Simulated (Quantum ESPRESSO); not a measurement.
# CaMn2P2: orders under volume

Wanted: the trend of the moments of CaMn2P2 with volume.

Method: PBE; plane waves with GBRV 1.5 PBE potentials, no spin-orbit coupling, in Quantum ESPRESSO 7.5.

**1. Starting point**

It takes space group P-3m1 (No. 164, trigonal). Conventional cell: a = 3.795 Å, b = 3.795 Å, c = 6.782 Å, α = 90.00°, β = 90.00°, γ = 120.00°. Ca has 6 P at 2.91 Å nearest. Nearest to Mn lie 4 P at 2.27 to 2.30 Å. P has 4 Mn at 2.27 to 2.30 Å and 3 Ca at 2.91 Å nearest. Farther neighbours are not listed.

Structure file:

```cif
data_structure
_symmetry_space_group_name_H-M 'P-3m1'
_symmetry_Int_Tables_number 164
_cell_length_a 3.7946
_cell_length_b 3.7946
_cell_length_c 6.7817
_cell_angle_alpha 90.000
_cell_angle_beta 90.000
_cell_angle_gamma 120.000
_cell_volume 84.57
loop_
_atom_site_label
_atom_site_type_symbol
_atom_site_symmetry_multiplicity
_atom_site_Wyckoff_symbol
_atom_site_fract_x
_atom_site_fract_y
_atom_site_fract_z
_atom_site_occupancy
Ca1 Ca 1 a 0.00000 0.00000 0.00000 1
Mn1 Mn 2 d 0.33333 0.66667 0.61665 1
P1 P 2 d 0.66667 0.33333 0.71801 1
```

The cell comes from Materials Project 2023-11-01, a database of computed structures, and need not be the stable phase.

**2. Volume 0.92, ferro ++**

All lengths scale alike; the factor is that of the volume. Atoms keep their fractional places. Seeded atoms are those given a starting moment.

File pw.in:

```
&CONTROL
  calculation = 'scf'
  prefix = 'pwscf'
  outdir = './tmp'
  pseudo_dir = './pseudo'
  disk_io = 'nowf'
  tprnfor = .true.
  tstress = .true.
/
&SYSTEM
  ibrav = 0
  celldm(1) = 8
  nat = 5
  ntyp = 3
  ecutwfc = 40
  ecutrho = 280
  nbnd = 38
  occupations = 'smearing'
  smearing = 'fd'
  degauss = 0.00367493
  nspin = 2
  starting_magnetization(1) = 0
  starting_magnetization(2) = 0.2333
  starting_magnetization(3) = 0
/
&ELECTRONS
  conv_thr = 1d-08
  electron_maxstep = 150
  mixing_beta = 0.3
/
ATOMIC_SPECIES
Ca     40.0780 ca_pbe_v1.uspp.F.UPF
Mn     54.9380 mn_pbe_v1.5.uspp.F.UPF
P      30.9738 p_pbe_v1.5.uspp.F.UPF
CELL_PARAMETERS alat
   0.8717640925174    0.0000000000000    0.0000000000000
  -0.4358820462575    0.7549698502313    0.0000000000000
   0.0000000000000    0.0000000000000    1.5580433881083
ATOMIC_POSITIONS crystal
Ca      0.0000000000    0.0000000000    0.0000000000
Mn      0.3333333300    0.6666666700    0.6166500000
Mn      0.6666666700    0.3333333300    0.3833500000
P       0.6666666700    0.3333333300    0.7180050000
P       0.3333333300    0.6666666700    0.2819950000
K_POINTS automatic
8 8 4 0 0 0
```

Started as:

```console
$ OMP_NUM_THREADS=1 mpirun -n 2 pw.x -nk 2 -in pw.in > pw.out
```

The log of the run:

```text
Program PWSCF v.7.5 starts

     Message from routine setup:
     using ibrav=0 with symmetry is DISCOURAGED, use correct ibrav instead

     K-points division:     npool     =       2
     Subspace diagonalization in iterative solution of the eigenvalue problem:

     bravais-lattice index     =            0
     lattice parameter (alat)  =       8.0000  a.u.
     unit-cell volume          =     525.0227 (a.u.)^3
     number of atoms/cell      =            5
     number of atomic types    =            3
     number of electrons       =        50.00
     number of Kohn-Sham states=           38
     kinetic-energy cutoff     =      40.0000  Ry
     charge density cutoff     =     280.0000  Ry
     scf convergence threshold =      1.0E-08
     mixing beta               =       0.3000
     number of iterations used =            8  plain     mixing
     Exchange-correlation=  SLA  PW   PBX  PBC
                           (   1   4   3   4   0   0   0)

     celldm(1)=   8.000000  celldm(2)=   0.000000  celldm(3)=   0.000000
     celldm(4)=   0.000000  celldm(5)=   0.000000  celldm(6)=   0.000000

     crystal axes: (cart. coord. in units of alat)
               a(1) = (   0.871764   0.000000   0.000000 )
               a(2) = (  -0.435882   0.754970   0.000000 )
               a(3) = (   0.000000   0.000000   1.558043 )

     reciprocal axes: (cart. coord. in units 2 pi/alat)
               b(1) = (  1.147099  0.662278 -0.000000 )
               b(2) = (  0.000000  1.324556  0.000000 )
               b(3) = (  0.000000 -0.000000  0.641831 )

     PseudoPot. # 1 for Ca read from file:
     ca_pbe_v1.uspp.F.UPF
     Pseudo is Ultrasoft + core correction, Zval = 10.0

     PseudoPot. # 2 for Mn read from file:
     mn_pbe_v1.5.uspp.F.UPF
     Pseudo is Ultrasoft + core correction, Zval = 15.0

     PseudoPot. # 3 for P  read from file:
     p_pbe_v1.5.uspp.F.UPF
     Pseudo is Ultrasoft + core correction, Zval =  5.0

     atomic species   valence    mass     pseudopotential
     Ca               10.00    40.07800     Ca( 1.00)
     Mn               15.00    54.93800     Mn( 1.00)
     P                 5.00    30.97380     P ( 1.00)

     Starting magnetic structure
     atomic species   magnetization
     Ca              0.000
     Mn              0.233
     P               0.000

     12 Sym. Ops., with inversion, found

   Cartesian axes

     site n.     atom                  positions (alat units)
         1        Ca     tau(   1) = (   0.0000000   0.0000000   0.0000000  )
         2        Mn     tau(   2) = (  -0.0000000   0.5033132   0.9607675  )
         3        Mn     tau(   3) = (   0.4358821   0.2516566   0.5972759  )
         4        P      tau(   4) = (   0.4358821   0.2516566   1.1186829  )
         5        P      tau(   5) = (  -0.0000000   0.5033132   0.4393604  )

     number of k points=    35  Fermi-Dirac smearing, width (Ry)=  0.0037
                       cart. coord. in units 2pi/alat
        k(    1) = (   0.0000000   0.0000000   0.0000000), wk =   0.0039062
        k(    2) = (   0.0000000   0.0000000   0.1604577), wk =   0.0078125
        k(    3) = (   0.0000000   0.0000000  -0.3209153), wk =   0.0039062
        k(    4) = (   0.0000000   0.1655695   0.0000000), wk =   0.0234375
        k(    5) = (   0.0000000   0.1655695   0.1604577), wk =   0.0234375
        [... 30 further k-points ...]

     Dense  grid:    41485 G-vectors     FFT dimensions: (  40,  40,  72)

     Smooth grid:    17865 G-vectors     FFT dimensions: (  30,  30,  54)

     Check: negative core charge=   -0.000032
     Generating pointlists ...
     new r_m :   0.2756 (alat units)  2.2047 (a.u.) for type    1
     new r_m :   0.2151 (alat units)  1.7206 (a.u.) for type    2
     new r_m :   0.2151 (alat units)  1.7206 (a.u.) for type    3

     Initial potential from superposition of free atoms

     starting charge      48.9941, renormalised to      50.0000
     Starting wfcs are   44 randomized atomic wfcs

     Self-consistent Calculation

     iteration #  1     ecut=    40.00 Ry     beta= 0.30
     Davidson diagonalization with overlap
     ethr =  1.00E-02,  avg # of iterations =  3.9

     total energy              =    -528.15610337 Ry
     estimated scf accuracy    <       1.82494689 Ry

     total magnetization       =     4.01 Bohr mag/cell
     absolute magnetization    =     4.49 Bohr mag/cell

     iteration #  2     ecut=    40.00 Ry     beta= 0.30
     Davidson diagonalization with overlap
     ethr =  3.65E-03,  avg # of iterations =  2.5

     total energy              =    -528.33037402 Ry
     estimated scf accuracy    <       1.79794530 Ry

     total magnetization       =     4.19 Bohr mag/cell
     absolute magnetization    =     4.75 Bohr mag/cell

     [... further iterations left out ...]

     iteration # 15     ecut=    40.00 Ry     beta= 0.30
     Davidson diagonalization with overlap
     ethr =  7.62E-11,  avg # of iterations =  3.7

     total energy              =    -528.62183603 Ry
     estimated scf accuracy    <       0.00000005 Ry

     total magnetization       =     3.37 Bohr mag/cell
     absolute magnetization    =     3.82 Bohr mag/cell

     iteration # 16     ecut=    40.00 Ry     beta= 0.30
     Davidson diagonalization with overlap
     ethr =  7.62E-11,  avg # of iterations =  2.0

     Magnetic moment per site  (integrated on atomic sphere of radius R)
     atom   1 (R=0.276)  charge=  8.3361  magn= -0.0021
     atom   2 (R=0.215)  charge= 12.7661  magn=  1.6084
     atom   3 (R=0.215)  charge= 12.7661  magn=  1.6084
     atom   4 (R=0.215)  charge=  2.5794  magn= -0.0628
     atom   5 (R=0.215)  charge=  2.5794  magn= -0.0628

     End of self-consistent calculation

     [... lines left out ...]
     the Fermi energy is    12.2211 ev

!    total energy              =    -528.62183604 Ry
     estimated scf accuracy    <          5.8E-10 Ry
     smearing contrib. (-TS)   =      -0.00190245 Ry
     internal energy E=F+TS    =    -528.61993360 Ry

     The total energy is F=E-TS. E is the sum of the following terms:
     one-electron contribution =    -327.13451949 Ry
     hartree contribution      =     184.51340835 Ry
     xc contribution           =     -77.36777556 Ry
     ewald contribution        =    -308.63104689 Ry

     total magnetization       =     3.37 Bohr mag/cell
     absolute magnetization    =     3.82 Bohr mag/cell

     convergence has been achieved in  16 iterations

     Forces acting on atoms (cartesian axes, Ry/au):

     atom    1 type  1   force =     0.00000000    0.00000000    0.00000000
     atom    2 type  2   force =     0.00000000    0.00000000    0.00914652
     atom    3 type  2   force =     0.00000000    0.00000000   -0.00914652
     atom    4 type  3   force =     0.00000000    0.00000000    0.01674168
     atom    5 type  3   force =     0.00000000    0.00000000   -0.01674168

     Total force =     0.026979     Total SCF correction =     0.000009

     Computing stress (Cartesian axis) and pressure

          total   stress  (Ry/bohr**3)                   (kbar)     P=       93.34
   0.00061683  -0.00000000   0.00000000           90.74       -0.00        0.00
  -0.00000000   0.00061683   0.00000000           -0.00       90.74        0.00
  -0.00000000  -0.00000000   0.00066977           -0.00       -0.00       98.53

=------------------------------------------------------------------------------=
   JOB DONE.
=------------------------------------------------------------------------------=
```

The job ended after 94 s (2 MPI ranks of Intel Xeon Platinum 8488C (Sapphire Rapids), shared host; peak memory 0.39 GiB; 3.1 min of CPU time).

Spin moment in the atom's sphere by atom:

```tsv
atom	spin moment in the atom's sphere (μB)
Ca1	0.00
Mn2	1.61
Mn3	1.61
P4	-0.06
P5	-0.06
```

Numbers from this step:

* smearing term TS: 0.02588 eV
* pressure: 9.334 GPa
* magnetization: 3.373 μB
* absolute magnetization: 3.819 μB
* final state: ferromagnetic

**3. Volume 0.92, antiferro +-**

pw.in, as its differences from that of step 2:

```diff
@@ -13,6 +13,6 @@
   nat = 5
-  ntyp = 3
+  ntyp = 4
   ecutwfc = 40
   ecutrho = 280
-  nbnd = 38
+  nbnd = 34
   occupations = 'smearing'
@@ -23,3 +23,4 @@
   starting_magnetization(2) = 0.2333
-  starting_magnetization(3) = 0
+  starting_magnetization(3) = -0.2333
+  starting_magnetization(4) = 0
 /
@@ -32,3 +33,4 @@
 Ca     40.0780 ca_pbe_v1.uspp.F.UPF
-Mn     54.9380 mn_pbe_v1.5.uspp.F.UPF
+Mn1    54.9380 mn_pbe_v1.5.uspp.F.UPF
+Mn2    54.9380 mn_pbe_v1.5.uspp.F.UPF
 P      30.9738 p_pbe_v1.5.uspp.F.UPF
@@ -40,4 +42,4 @@
 Ca      0.0000000000    0.0000000000    0.0000000000
-Mn      0.3333333300    0.6666666700    0.6166500000
-Mn      0.6666666700    0.3333333300    0.3833500000
+Mn1     0.3333333300    0.6666666700    0.6166500000
+Mn2     0.6666666700    0.3333333300    0.3833500000
 P       0.6666666700    0.3333333300    0.7180050000
```

The log of the run:

```text
     [... lines left out ...]
Program PWSCF v.7.5 starts
     [... lines left out ...]
     number of atoms/cell      =            5
     [... lines left out ...]
     number of electrons       =        50.00
     number of Kohn-Sham states=           34
     kinetic-energy cutoff     =      40.0000  Ry
     charge density cutoff     =     280.0000  Ry
     scf convergence threshold =      1.0E-08
     [... lines left out ...]
      6 Sym. Ops. (no inversion) found
     [... lines left out ...]
     number of k points=    35  Fermi-Dirac smearing, width (Ry)=  0.0037
     [... lines left out ...]
     iteration # 18     ecut=    40.00 Ry     beta= 0.30
     [... lines left out ...]
     Magnetic moment per site  (integrated on atomic sphere of radius R)
     atom   1 (R=0.276)  charge=  8.3317  magn= -0.0000
     atom   2 (R=0.215)  charge= 12.7665  magn=  1.6969
     atom   3 (R=0.215)  charge= 12.7665  magn= -1.6964
     atom   4 (R=0.215)  charge=  2.5877  magn= -0.0240
     atom   5 (R=0.215)  charge=  2.5877  magn=  0.0240
     [... lines left out ...]
     the Fermi energy is    12.1596 ev
!    total energy              =    -528.61376215 Ry
     estimated scf accuracy    <          6.1E-09 Ry
     smearing contrib. (-TS)   =      -0.00275710 Ry
     [... lines left out ...]
     total magnetization       =     0.00 Bohr mag/cell
     absolute magnetization    =     4.06 Bohr mag/cell
     convergence has been achieved in  18 iterations
     [... lines left out ...]
     Total force =     0.010013     Total SCF correction =     0.000301
     [... lines left out ...]
          total   stress  (Ry/bohr**3)                   (kbar)     P=      108.25
     [... lines left out ...]
```

It took 1.8 min on 2 MPI ranks; peak memory 0.39 GiB.

Spin moment in the atom's sphere by atom:

```tsv
atom	spin moment in the atom's sphere (μB)
Ca1	0.00
Mn2	1.70
Mn3	-1.70
P4	-0.02
P5	0.02
```

Read from the output:

```yaml
smearing_term_ts: 0.03751 eV
pressure: 10.83 GPa
magnetization: 0 μB
absolute_magnetization: 4.06 μB
final_state: antiferromagnetic
```

**4. Volume 0.92, no spin polarisation**

pw.in, as its differences from that of step 3:

```diff
@@ -13,3 +13,3 @@
   nat = 5
-  ntyp = 4
+  ntyp = 3
   ecutwfc = 40
@@ -20,7 +20,2 @@
   degauss = 0.00367493
-  nspin = 2
-  starting_magnetization(1) = 0
-  starting_magnetization(2) = 0.2333
-  starting_magnetization(3) = -0.2333
-  starting_magnetization(4) = 0
 /
@@ -33,4 +28,3 @@
 Ca     40.0780 ca_pbe_v1.uspp.F.UPF
-Mn1    54.9380 mn_pbe_v1.5.uspp.F.UPF
-Mn2    54.9380 mn_pbe_v1.5.uspp.F.UPF
+Mn     54.9380 mn_pbe_v1.5.uspp.F.UPF
 P      30.9738 p_pbe_v1.5.uspp.F.UPF
@@ -42,4 +36,4 @@
 Ca      0.0000000000    0.0000000000    0.0000000000
-Mn1     0.3333333300    0.6666666700    0.6166500000
-Mn2     0.6666666700    0.3333333300    0.3833500000
+Mn      0.3333333300    0.6666666700    0.6166500000
+Mn      0.6666666700    0.3333333300    0.3833500000
 P       0.6666666700    0.3333333300    0.7180050000
```

The log of the run:

```text
     [... lines left out ...]
Program PWSCF v.7.5 starts
     [... lines left out ...]
     number of atoms/cell      =            5
     [... lines left out ...]
     number of electrons       =        50.00
     number of Kohn-Sham states=           34
     kinetic-energy cutoff     =      40.0000  Ry
     charge density cutoff     =     280.0000  Ry
     scf convergence threshold =      1.0E-08
     [... lines left out ...]
     12 Sym. Ops., with inversion, found
     [... lines left out ...]
     number of k points=    35  Fermi-Dirac smearing, width (Ry)=  0.0037
     [... lines left out ...]
     iteration # 12     ecut=    40.00 Ry     beta= 0.30
     [... lines left out ...]
     the Fermi energy is    12.0825 ev
!    total energy              =    -528.60542172 Ry
     estimated scf accuracy    <          2.8E-09 Ry
     smearing contrib. (-TS)   =      -0.00441589 Ry
     [... lines left out ...]
     convergence has been achieved in  12 iterations
     [... lines left out ...]
     Total force =     0.021226     Total SCF correction =     0.000300
     [... lines left out ...]
          total   stress  (Ry/bohr**3)                   (kbar)     P=       52.13
     [... lines left out ...]
```

Elapsed: 45 s, on 2 MPI ranks; peak memory 0.31 GiB; 89 s of CPU time.

Read from the output:

* smearing term TS: 0.06008 eV
* pressure: 5.213 GPa
* final state: non-magnetic (no spin polarisation)

**5. Volume 1.08, ferro ++**

pw.in, as its differences from that of step 4:

```diff
@@ -16,3 +16,3 @@
   ecutrho = 280
-  nbnd = 34
+  nbnd = 38
   occupations = 'smearing'
@@ -20,2 +20,6 @@
   degauss = 0.00367493
+  nspin = 2
+  starting_magnetization(1) = 0
+  starting_magnetization(2) = 0.2333
+  starting_magnetization(3) = 0
 /
@@ -31,5 +35,5 @@
 CELL_PARAMETERS alat
-   0.8717640925174    0.0000000000000    0.0000000000000
-  -0.4358820462575    0.7549698502313    0.0000000000000
-   0.0000000000000    0.0000000000000    1.5580433881083
+   0.9196253889781    0.0000000000000    0.0000000000000
+  -0.4598126944890    0.7964189488259    0.0000000000000
+   0.0000000000000    0.0000000000000    1.6435825576362
 ATOMIC_POSITIONS crystal
```

The log of the run:

```text
     [... lines left out ...]
Program PWSCF v.7.5 starts
     [... lines left out ...]
     number of atoms/cell      =            5
     [... lines left out ...]
     number of electrons       =        50.00
     number of Kohn-Sham states=           38
     kinetic-energy cutoff     =      40.0000  Ry
     charge density cutoff     =     280.0000  Ry
     scf convergence threshold =      1.0E-08
     [... lines left out ...]
     12 Sym. Ops., with inversion, found
     [... lines left out ...]
     number of k points=    35  Fermi-Dirac smearing, width (Ry)=  0.0037
     [... lines left out ...]
     iteration # 14     ecut=    40.00 Ry     beta= 0.30
     [... lines left out ...]
     Magnetic moment per site  (integrated on atomic sphere of radius R)
     atom   1 (R=0.291)  charge=  8.3702  magn=  0.0020
     atom   2 (R=0.227)  charge= 12.9316  magn=  2.2340
     atom   3 (R=0.227)  charge= 12.9316  magn=  2.2340
     atom   4 (R=0.227)  charge=  2.8023  magn= -0.0965
     atom   5 (R=0.227)  charge=  2.8023  magn= -0.0965
     [... lines left out ...]
     the Fermi energy is    10.0449 ev
!    total energy              =    -528.62438160 Ry
     estimated scf accuracy    <          1.8E-09 Ry
     smearing contrib. (-TS)   =      -0.00206161 Ry
     [... lines left out ...]
     total magnetization       =     4.64 Bohr mag/cell
     absolute magnetization    =     5.25 Bohr mag/cell
     convergence has been achieved in  14 iterations
     [... lines left out ...]
     Total force =     0.017496     Total SCF correction =     0.000099
     [... lines left out ...]
          total   stress  (Ry/bohr**3)                   (kbar)     P=      -58.71
     [... lines left out ...]
```

Run time: 75 s. Hardware: 2 MPI ranks; peak memory 0.44 GiB; 2.5 min of CPU time.

This step gave:

- smearing term TS: 0.02805 eV
- pressure: -5.871 GPa
- magnetization: 4.643 μB
- absolute magnetization: 5.252 μB
- final state: ferromagnetic
- largest moment: 2.234 μB

**6. The series**

The runs not shown differ from these in the moved quantity alone.

States, by row:

```tsv
volume	ferro ++	antiferro +-	no spin polarisation
0.92	ferromagnetic	antiferromagnetic	non-magnetic
0.96	ferromagnetic	antiferromagnetic	non-magnetic
1	ferromagnetic	antiferromagnetic	non-magnetic
1.04	ferromagnetic	antiferromagnetic	non-magnetic
1.08	ferromagnetic	antiferromagnetic	non-magnetic
```

Table of largest site moment by volume:

```tsv
volume (factor)	ferro ++ (μB)	antiferro +- (μB)
0.9200	1.61	1.70
0.9600	1.73	2.10
1.0000	1.90	2.42
1.0400	2.08	2.67
1.0800	2.23	2.88
```

Table of energy less that of the parallel start by volume; values in meV a seeded atom:

```tsv
volume (factor)	antiferro +-	no spin polarisation
0.9200	54.9	112
0.9600	28.3	157
1.0000	-15.3	206
1.0400	-66.8	262
1.0800	-122	324
```

The energy over the lowest by volume; values in meV an atom:

```tsv
volume (factor)	ferro ++	antiferro +-	no spin polarisation
0.9200	55.9	77.8	101
0.9600	28.4	39.7	91.1
1.0000	21.5	15.3	104
1.0400	29.4	2.65	134
1.0800	48.9	0	179
```

**7. Results**

* moment, parallel start: 1.61 to 2.23 μB
* states met from these starts: antiferromagnetic and ferromagnetic

The moment of the parallel start goes from 1.61 μB at 0.92 to 2.23 μB at 1.08. The net moment of the cell goes from 3.37 to 4.64 μB. The radius of the spheres follows the nearest distance, so part of the change of the site moments is the spheres'. The largest moment of the start antiferro +- lies between 1.70 and 2.88 μB. The start antiferro +- crosses the parallel one in energy within the series: it lies lower at 1, 1.04 and 1.08.

[Logs and program files are shortened in this print: banners, set-up blocks, solver, clock and traceback lines can be left out without a mark of their own.]

[Logs are printed without paths, hosts, clocks, repeated set-up lines and the standing remarks that a program may print on its own settings, such as how far it seeks lower states.]

[Hosts, paths, dates, database ids (printed as entryN), source tags and the programs' standing remarks are cut or masked in the printed files.]

[Where a cell is said to come from a database of computed structures, the database is the Materials Project.]
